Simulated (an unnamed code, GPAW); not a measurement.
# Optical response of a layer of CdF2 (model structure)

Aim: how much light one layer of CdF2 (model structure) absorbs, and at which energies. The structure is a model built here, which may or may not match a known phase. The cell is first relaxed with the unnamed code.

Method: DFT, PBE, plane-wave PAW (GPAW data sets), scalar-relativistic, RPA, optical limit, in GPAW 26.7.0.

### Step 1. Set-up

The cell holds 3 atoms: 1 Cd and 2 F. Cell: a = 3.128 Å, b = 3.128 Å, c = 28.211 Å, α = 90.0°, β = 90.0°, γ = 90.0°. All Cl replaced by F in a single layer of CdCl2. Vacuum lies along c. The height across the vacuum is the one that the program set for its solve, not the one typed.

Structure file:

```cif
data_structure
_symmetry_space_group_name_H-M 'P 1'
_symmetry_Int_Tables_number 1
_cell_length_a 3.1281
_cell_length_b 3.1281
_cell_length_c 28.2114
_cell_angle_alpha 90.000
_cell_angle_beta 90.000
_cell_angle_gamma 90.000
_cell_volume 276.05
loop_
_atom_site_label
_atom_site_type_symbol
_atom_site_fract_x
_atom_site_fract_y
_atom_site_fract_z
_atom_site_occupancy
Cd1 Cd 0.00000 0.00000 0.33453 1
F2 F 0.50000 0.00000 0.29543 1
F3 F 0.00000 0.50000 0.37362 1
```

### Step 2. Relaxation

Spectra hang on bond lengths, so the cell is first brought to its minimum.

This step: DFT, PBE, plane-wave PAW, default files, scalar-relativistic, relaxation (unnamed code).

The input, input.yaml:

```yaml
crystal:
  lattice:
    - [3.12810118, 0.0, 0.0]
    - [0.0, 3.12810118, 0.0]
    - [0.0, 0.0, 18.87485745]
  atoms:
    - { symbol: Cd, position: [0.0, 0.0, 0.5] }
    - { symbol: F, position: [0.5, 0.0, 0.44157016] }
    - { symbol: F, position: [0.0, 0.5, 0.55842984] }
  periodic: [true, true, false]
kpoints:
  mp_grid: { grid: [7, 7, 1] }
scf:
  occupations: { method: fermi_dirac, width: 0.05 }
hamiltonian:
  xc: pbe
output:
  forces: true
  stress: true
relax:
  f_tol: 0.02
  max_steps: 50
  cell: {}
```

The run is started by

```console
> dft run input.yaml --threads 1 --pin off --max-ram 4096MiB --backend cpu --events-out ev --progress --plain --runs-dir out
```

Numbers of over 12 decimals in the logs are rounded to 6 here.

The program printed:

```text
Warning: crystal.periodic: the lattice vector that does not repeat stood 0.000° off the slab's normal, 18.875 Å along it as the deck builds it. The run solves the slab on a vector along the normal, 28.211 Å long, with every atom where it was (on the deck's vector they left 16.67 Å outside them, and the widest stretch free of ions among them is 1.10 Å). A fractional position that the run reports is one of the run's ce [...]
crystal.periodic: the lattice vector that does not repeat stood 0.000° off the slab's normal, 18.875 Å along it as the deck builds it. The run solves the slab on a vector along the normal, 28.211 Å long, with every atom where it was (on the deck's vector they left 16.67 Å outside them, and the widest stretch free of ions among them is 1.10 Å). A fractional position that the run reports is one of the run's cell, which [...]
Engine: dft, aarch64-unknown-linux-gnu
Pseudopotentials: kind: paw
Pseudopotential: Cd, paw, valence charge 20, recommended cutoff 420 eV (normal), Cd.paw
Pseudopotential: F, paw, valence charge 7, recommended cutoff 420 eV (normal), F.paw
Functional definition: PBE
  parameter kappa = 0.804
  parameter beta = 0.066725
  exchange = pbe_x(kappa = kappa, mu = beta*pi^2/3)
  correlation = pbe_c(beta = beta)
Crystal: 3 atoms, lattice volume = 276.049 Å³
Basis set: ecut = 420 eV, 5439 PW (Γ), exchange–correlation on 48×48×384 points (8 copies of the dense FFT grid, shifted against one another)
Bands: 21, of which v1, the nominal top of the filled ones, is band 17 counted from 1 (16 counted from 0)
Symmetry: 8 space group operations
Space group: P-4m2 (ITA 115), of the structure as read, at distance tolerance 6.5e-5 Å
k-points: 10 of 49
Non-local potential: Cd, projectors of the file, l = 0: 3, l = 1: 2, l = 2: 2, l = 3: 1
Non-local potential: F, projectors of the file, l = 0: 2, l = 1: 2, l = 2: 1
PAW form: soft (Blöchl's): semilocal exchange-correlation on the pseudo side does not see the compensation charge
PAW one-centre angular grid: Cd, 590 points (default); XC on 64 Gauss nodes
PAW one-centre angular grid: F, 110 points (default); XC on 64 Gauss nodes
Initial density: superposition of atomic densities (neutral atoms: chi_scale 0, normalization atom), corrected by the library's trained network
Initial wavefunctions: pseudopotential atomic-orbital guess
Functional: x = pbe(κ = 0.804, μ = 0.219515), c = pbe(β = 0.066725)
SCF iter   1: F=—  HF=-9869.498964 eV  |F-HF|=—  |Δ(HF+E_count)|=         —  Δρ=1.86e-3  dr2=8.80e-3  ethr=1.77e-3  ⟨swp⟩=10.9  Hψ=1454  notcnv=0
preconditioner: auto → none  [insulator: Δε(μ)=3.525 eV  Ē_g=15.502 eV  σ=0.050 eV  W_gap=1.00  n_scr=16 (ndim 8)  ℏωp=11.4 eV  f_vac=0.833  D(μ)=0.00/eV (n_scr^D=0)  ε∞_Penn≈1.5]
SCF iter   2: F=—  HF=-9869.497912 eV  |F-HF|=—  |Δ(HF+E_count)|=   1.05e-3  Δρ=1.20e-3  dr2=2.56e-3  ethr=2.59e-5  ⟨swp⟩=3.3  Hψ=595  notcnv=0
SCF iter   3: F=—  HF=-9869.497369 eV  |F-HF|=—  |Δ(HF+E_count)|=   5.43e-4  Δρ=2.74e-4  dr2=2.10e-4  ethr=7.52e-6  ⟨swp⟩=2.7  Hψ=405  notcnv=0
SCF iter   4: F=—  HF=-9869.497585 eV  |F-HF|=—  |Δ(HF+E_count)|=   2.16e-4  Δρ=9.82e-5  dr2=2.58e-5  ethr=6.18e-7  ⟨swp⟩=2.9  Hψ=431  notcnv=0
SCF iter   5: F=—  HF=-9869.497755 eV  |F-HF|=—  |Δ(HF+E_count)|=   1.70e-4  Δρ=1.92e-5  dr2=9.66e-7  ethr=7.59e-8  ⟨swp⟩=3.6  Hψ=464  notcnv=0
SCF iter   6: F=-9869.497767 eV  HF=-9869.497767 eV  |F-HF|=4.35e-8  |Δ(HF+E_count)|=   1.19e-5  Δρ=5.12e-6  dr2=3.04e-8  ethr=2.94e-10  ⟨swp⟩=8.8  Hψ=1180  notcnv=0
SCF 1 converged in 6 iterations: F = -9869.497767 eV  dr2 = 3.04e-8
  greatest PAW one-centre occupation: 1.001 electrons in one spin orbital (limit 2), on the Cd atom at site 0 (counted from 0), in its partial waves of l = 1
relax step   1: F+E_penalty+E_count = -9869.49776745 eV  Δ(F+E_penalty+E_count) = +0.000e0 eV  max|allowed force component| = 4.525e0 eV/Å  Δτ_max = 0.0000 Å  P = +21.019 N/m  Ω = 276.049 Å³  fix = [c, alpha, beta]  reactions: c +0.000 N/m  (6 SCF iters, dr2 threshold 1.00e-7 eV, accepted)
Crystal: 3 atoms, lattice volume = 303.738 Å³
Basis set: ecut = 420 eV, 6023 PW (Γ), exchange–correlation on 48×48×384 points (8 copies of the dense FFT grid, shifted against one another)
Initial density: handed on by an earlier stage of this run
Initial wavefunctions: those handed on with the density
iter 1 solved again at ethr=5.19e-4 eV; its pass at ethr=3.10e-3 eV (dr2=1.77e-1 eV) is discarded
SCF iter   1: F=—  HF=-9870.961859 eV  |F-HF|=—  |Δ(HF+E_count)|=         —  Δρ=9.79e-3  dr2=1.76e-1  ethr=5.19e-4  ⟨swp⟩=2.0  Hψ=1545  notcnv=0
preconditioner: auto → none  [insulator: Δε(μ)=3.452 eV  Ē_g=14.521 eV  σ=0.050 eV  W_gap=1.00  n_scr=16 (ndim 8)  ℏωp=10.9 eV  f_vac=0.832  D(μ)=0.00/eV (n_scr^D=0)  ε∞_Penn≈1.6]
SCF iter   2: F=—  HF=-9870.905718 eV  |F-HF|=—  |Δ(HF+E_count)|=   5.61e-2  Δρ=3.71e-3  dr2=2.55e-2  ethr=5.17e-4  ⟨swp⟩=3.9  Hψ=474  notcnv=0
SCF iter   3: F=—  HF=-9870.900221 eV  |F-HF|=—  |Δ(HF+E_count)|=   5.50e-3  Δρ=1.62e-3  dr2=3.11e-3  ethr=7.49e-5  ⟨swp⟩=2.8  Hψ=432  notcnv=0
SCF iter   4: F=—  HF=-9870.900089 eV  |F-HF|=—  |Δ(HF+E_count)|=   1.32e-4  Δρ=5.80e-4  dr2=2.62e-4  ethr=9.14e-6  ⟨swp⟩=3.0  Hψ=436  notcnv=0
SCF iter   5: F=—  HF=-9870.900349 eV  |F-HF|=—  |Δ(HF+E_count)|=   2.60e-4  Δρ=2.18e-4  dr2=4.18e-5  ethr=7.69e-7  ⟨swp⟩=2.4  Hψ=365  notcnv=0
SCF iter   6: F=—  HF=-9870.900390 eV  |F-HF|=—  |Δ(HF+E_count)|=   4.14e-5  Δρ=2.47e-5  dr2=8.76e-7  ethr=1.23e-7  ⟨swp⟩=3.2  Hψ=416  notcnv=0
SCF iter   7: F=-9870.900391 eV  HF=-9870.900391 eV  |F-HF|=2.95e-9  |Δ(HF+E_count)|=   1.18e-6  Δρ=3.84e-6  dr2=2.20e-8  ethr=8.82e-10  ⟨swp⟩=6.7  Hψ=950  notcnv=0
SCF 2 converged in 7 iterations: F = -9870.900391 eV  dr2 = 2.20e-8
  greatest PAW one-centre occupation: 1.000 electrons in one spin orbital (limit 2), on the Cd atom at site 0 (counted from 0), in its partial waves of l = 1
relax step   2: F+E_penalty+E_count = -9870.90039110 eV  Δ(F+E_penalty+E_count) = -1.403e0 eV  max|allowed force component| = 1.259e0 eV/Å  Δτ_max = 0.1105 Å  P = +6.967 N/m  Ω = 303.738 Å³  energy of the carried Pulay correction = -1.536e-2 eV  fix = [c, alpha, beta]  reactions: c +0.000 N/m  (7 SCF iters, dr2 threshold 3.00e-7 eV, accepted)
Crystal: 3 atoms, lattice volume = 326.287 Å³
Basis set: ecut = 420 eV, 6411 PW (Γ), exchange–correlation on 48×48×384 points (8 copies of the dense FFT grid, shifted against one another)
iter 1 solved again at ethr=6.85e-5 eV; its pass at ethr=3.10e-3 eV (dr2=2.33e-2 eV) is discarded
[...]
relax step   7: F+E_penalty+E_count = -9871.31084331 eV  Δ(F+E_penalty+E_count) = -1.567e-1 eV  max|allowed force component| = 6.934e-3 eV/Å  Δτ_max = 0.0000 Å  P = +2.337 N/m  Ω = 338.695 Å³  fix = [c, alpha, beta]  reactions: c +0.000 N/m  stress off target by 2.34e0 N/m on what of the cell is left free  SCF on the basis re-selected at this cell (its energy is not comparable with the rows above)  (8 SCF iters)
relax step   8: F+E_penalty+E_count = -9871.38656799 eV  Δ(F+E_penalty+E_count) = -7.572e-2 eV  max|allowed force component| = 2.316e-3 eV/Å  Δτ_max = 0.0676 Å  P = +1.515 N/m  Ω = 359.681 Å³  energy of the carried Pulay correction = -1.338e-2 eV  fix = [c, alpha, beta]  reactions: c +0.000 N/m  (6 SCF iters, dr2 threshold 3.00e-7 eV, accepted)
relax step   9: F+E_penalty+E_count = -9871.41259898 eV  Δ(F+E_penalty+E_count) = -2.603e-2 eV  max|allowed force component| = 6.006e-2 eV/Å  Δτ_max = 0.0976 Å  P = -0.160 N/m  Ω = 391.025 Å³  energy of the carried Pulay correction = -4.546e-2 eV  fix = [c, alpha, beta]  reactions: c -0.000 N/m  (6 SCF iters, dr2 threshold 3.00e-7 eV, accepted)
relax step  10: F+E_penalty+E_count = -9871.41278477 eV  Δ(F+E_penalty+E_count) = -1.858e-4 eV  max|allowed force component| = 1.926e-2 eV/Å  Δτ_max = 0.0089 Å  P = -0.054 N/m  Ω = 391.432 Å³  energy of the carried Pulay correction = -4.588e-2 eV  fix = [c, alpha, beta]  reactions: c -0.000 N/m  (5 SCF iters, dr2 threshold 2.25e-7 eV, accepted)
relax step  11: F+E_penalty+E_count = -9871.41269483 eV  Δ(F+E_penalty+E_count) = +8.994e-5 eV  max|allowed force component| = 2.287e-4 eV/Å  Δτ_max = 0.0040 Å  P = -0.001 N/m  Ω = 391.587 Å³  energy of the carried Pulay correction = -4.604e-2 eV  fix = [c, alpha, beta]  reactions: c -0.000 N/m  (6 SCF iters, dr2 threshold 4.89e-9 eV, accepted)
relax step  12: F+E_penalty+E_count = -9871.48386758 eV  Δ(F+E_penalty+E_count) = -7.117e-2 eV  max|allowed force component| = 7.791e-5 eV/Å  Δτ_max = 0.0000 Å  P = +0.720 N/m  Ω = 391.587 Å³  fix = [c, alpha, beta]  reactions: c +0.000 N/m  stress off target by 7.20e-1 N/m on what of the cell is left free  SCF on the basis re-selected at this cell (its energy is not comparable with the rows above)  (8 SCF iters)
relax step  13: F+E_penalty+E_count = -9871.49211655 eV  Δ(F+E_penalty+E_count) = -8.249e-3 eV  max|allowed force component| = 2.365e-2 eV/Å  Δτ_max = 0.0760 Å  P = +0.023 N/m  Ω = 413.594 Å³  energy of the carried Pulay correction = -1.170e-2 eV  fix = [c, alpha, beta]  reactions: c +0.000 N/m  (6 SCF iters, dr2 threshold 3.00e-7 eV, accepted)
relax step  14: F+E_penalty+E_count = -9871.49012195 eV  Δ(F+E_penalty+E_count) = +1.995e-3 eV  max|allowed force component| = 3.506e-4 eV/Å  Δτ_max = 0.0194 Å  P = +0.002 N/m  Ω = 417.282 Å³  energy of the carried Pulay correction = -1.424e-2 eV  fix = [c, alpha, beta]  reactions: c +0.000 N/m  (6 SCF iters, dr2 threshold 3.50e-8 eV, accepted)
relax step  15: F+E_penalty+E_count = -9871.50660550 eV  Δ(F+E_penalty+E_count) = -1.648e-2 eV  max|allowed force component| = 2.820e-4 eV/Å  Δτ_max = 0.0000 Å  P = +0.097 N/m  Ω = 417.282 Å³  fix = [c, alpha, beta]  reactions: c +0.000 N/m  stress off target by 9.69e-2 N/m on what of the cell is left free  SCF on the basis re-selected at this cell (its energy is not comparable with the rows above)  (7 SCF iters)
relax step  16: F+E_penalty+E_count = -9871.50561153 eV  Δ(F+E_penalty+E_count) = +9.940e-4 eV  max|allowed force component| = 1.364e-3 eV/Å  Δτ_max = 0.0130 Å  P = +0.006 N/m  Ω = 420.750 Å³  energy of the carried Pulay correction = -1.401e-3 eV  fix = [c, alpha, beta]  reactions: c +0.000 N/m  (6 SCF iters, dr2 threshold 1.58e-8 eV, accepted)
iter 1 solved again at ethr=8.43e-7 eV; its pass at ethr=3.10e-3 eV (dr2=2.87e-4 eV) is discarded
SCF iter   1: F=—  HF=-9871.506823 eV  |F-HF|=—  |Δ(HF+E_count)|=         —  Δρ=3.41e-5  dr2=6.72e-7  ethr=8.43e-7  ⟨swp⟩=3.7  Hψ=1912  notcnv=0
eigensolver tolerance schedule: the retry pair's looser diagonalisation over-reported the residual by 425.62 of it (diagonalisation noise at 0.13 of the residual, at the tolerance the schedule requests for it); recorded, not acted on — ethr = c·dr2/N_el stays at c = 1.0e-1
preconditioner: auto → Resta (q_TF=auto, 1.794 Å⁻¹)  ε∞=1.5  [insulator: Δε(μ)=3.823 eV  Ē_g=13.629 eV  σ=0.050 eV  W_gap=1.00  n_scr=44 (ndim 8)  ℏωp=9.2 eV  f_vac=0.850  D(μ)=0.00/eV (n_scr^D=0)  ε∞_Penn≈1.5  vacuum switching on, ρ_ref=1.3e-2 e/Å³]
SCF iter   2: F=—  HF=-9871.506981 eV  |F-HF|=—  |Δ(HF+E_count)|=   1.58e-4  Δρ=1.55e-5  dr2=3.02e-7  ethr=1.98e-9  ⟨swp⟩=3.3  Hψ=501  notcnv=0
SCF iter   3: F=—  HF=-9871.507046 eV  |F-HF|=—  |Δ(HF+E_count)|=   6.49e-5  Δρ=8.54e-6  dr2=4.78e-8  ethr=8.87e-10  ⟨swp⟩=2.1  Hψ=291  notcnv=0
SCF iter   4: F=—  HF=-9871.507085 eV  |F-HF|=—  |Δ(HF+E_count)|=   3.86e-5  Δρ=5.12e-7  dr2=6.32e-10  ethr=1.41e-10  ⟨swp⟩=2.6  Hψ=377  notcnv=0
SCF iter   5: F=—  HF=-9871.507085 eV  |F-HF|=—  |Δ(HF+E_count)|=   2.90e-7  Δρ=1.99e-7  dr2=4.46e-11  ethr=1.86e-12  ⟨swp⟩=3.1  Hψ=370  notcnv=0
SCF iter   6: F=-9871.507085 eV  HF=-9871.507085 eV  |F-HF|=1.27e-10  |Δ(HF+E_count)|=   1.71e-7  Δρ=4.05e-8  dr2=2.77e-12  ethr=1.00e-12  ⟨swp⟩=7.4  Hψ=1099  notcnv=0
SCF 17 converged in 6 iterations: F = -9871.507085 eV  dr2 = 2.77e-12
relax step  17: F+E_penalty+E_count = -9871.50708530 eV  Δ(F+E_penalty+E_count) = -1.474e-3 eV  max|allowed force component| = 1.375e-3 eV/Å  Δτ_max = 0.0000 Å  P = +0.013 N/m  Ω = 420.750 Å³  fix = [c, alpha, beta]  reactions: c +0.000 N/m  stress off target by 1.29e-2 N/m on what of the cell is left free  SCF on the basis re-selected at this cell (its energy is not comparable with the rows above)  (6 SCF iters)
basis re-selected at this cell: Δ(F+E_penalty+E_count) = -1.474e-3 eV, ΔP = +0.007 N/m vs the last step (what re-selecting the basis moved, of the pressure what is left beyond the Pulay correction that the steps carried, after the strain that the cell walked since its last selection, with what the two solves' SCF thresholds leave and, on support functions, any second-order correction that the steps lacked; it is no m [...]
SCF converged after 6 iterations
Free energy (F): -9871.507085 eV
Harris-Foulkes:  -9871.507085 eV  (|F-HF|=1.27e-10)
Internal energy: -9871.507085 eV  (E = F + TS)
E sigma→0 (E₀):  -9871.507085 eV
Fermi energy:    -6.473575 eV
--- Per-component energies (eV) ---
  E_band       = -982.745126
  E_kinetic    = 915.551990
  E_local      = -48699.861578  (includes V_loc(G=0)·N_el)
  E_nonlocal   = 183.463711
  E_hartree    = 23858.795080
  E_xc         = -334.144999
  E_vxc        = -423.104759  (∫ρ·V_xc dr)
  E_paw        = -4486.857631  (= ΣΔE_a)
  E_vpaw       = -676.388815  (= ΣTr[D̂ρ^β])
  E_aug_tail   = 0.004096  (compensation charges beyond the density's cutoff)
  E_ewald      = 18691.542247
  E_smearing   = -0.000000  (= −TS)
  E_closure    = 0.000000  (closes the sum)
  Σ components = -9871.507085   (vs F -9871.507085, Δ=0.00e0)
--- Forces (eV/Å), atoms counted from 1 ---
  atom   1  Cd     0.00000000     0.00000000     0.00000000
  atom   2  F      0.00000000     0.00000000     0.00137534
  atom   3  F      0.00000000     0.00000000    -0.00137534
  max |Σ_I F_I| component: 8.08e-28 eV/Å
--- 2D stress c σ (N/m, compression-positive) ---
        0.012871       0.000000      -0.000000
        0.000000       0.012871       0.000000
       -0.000000       0.000000       0.000000
  P = ½ c Tr σ = 0.0129 N/m
--- Relaxed structure (13 steps of the walk, 13 accepted, 4 SCFs on fresh bases) ---
  F+E_penalty+E_count = -9871.50708530 eV   max|allowed force component| = 1.375e-3 eV/Å   (the final SCF, on the basis selected at the relaxed cell)
  cell:  # Å, volume = 420.7499 Å³
    - [3.861887, 0, 0]
    - [0, 3.861887, 0.0]
    - [0, 0.0, 28.211420]
  atoms:
    - { symbol: Cd, position: [0, 0, 0.334525] }
    - { symbol: F, position: [0.500000, 0, 0.301332] }
    - { symbol: F, position: [0, 0.500000, 0.367718] }
```

Run time: 72 s. Hardware: 1 thread of Arm Neoverse V2, shared host; peak memory 0.47 GiB.

With the open boundary the program solves in a cell lengthened to 28.2 Å along the normal; volumes below are of that cell.

Step by step:

```csv
step,energy less that of the first step (eV),largest force component (eV/Å),volume (Å³)
1,0.0000,4.5251,276.05
2,-1.4026,1.2588,303.74
3,-1.6333,0.3303,326.29
4,-1.6527,0.0777,342.06
5,-1.6558,0.0499,339.14
6,-1.6564,0.0001,338.69
7*,-1.8131,0.0069,338.69
8,-1.8888,0.0023,359.68
9,-1.9148,0.0601,391.03
10,-1.9150,0.0193,391.43
11,-1.9149,0.0002,391.59
12*,-1.9861,0.0001,391.59
13,-1.9943,0.0237,413.59
14,-1.9924,0.0004,417.28
15*,-2.0088,0.0003,417.28
16,-2.0078,0.0014,420.75
17*,-2.0093,0.0014,420.75
```

Relaxation steps marked * repeat the geometry before them on a plane-wave basis chosen anew for their cell, so energy and pressure can jump there.

Forces are held to the 8 operations that the run works with; a distortion that breaks them can't arise in this run.

```csv
cell as run,before,after,change
a (Å),3.128,3.862,+23.5 %
b (Å),3.128,3.862,+23.5 %
```

The atoms that moved most (Å, along periodic axes as changes of fractional coordinates times the final cell, across vacuum about the mean position):

```csv
atom,dx,dy,dz,length
F3,0.000,0.000,-0.166,0.166
F2,0.000,0.000,0.166,0.166
```

Final coordinates:

```xyz
3
Lattice="3.8619 0.0000 0.0000 0.0000 3.8619 0.0000 0.0000 0.0000 28.2114" Properties=species:S:1:pos:R:3
Cd    0.0000    0.0000    9.4374
F     1.9309    0.0000    8.5010
F     0.0000    1.9309   10.3738
```

The relaxation ends with a largest force component of 0.0014 eV/Å.

(Part 1 of 2 ends here.)

[Machine, clock and banner lines and Python warnings are left out of the logs.]

[Logs are printed without paths, hosts, clocks, repeated set-up lines and the standing remarks that a program may print on its own settings, such as how far it seeks lower states.]

[Hosts, paths, dates, database ids (printed as entryN), source tags and the programs' standing remarks are cut or masked in the printed files.]
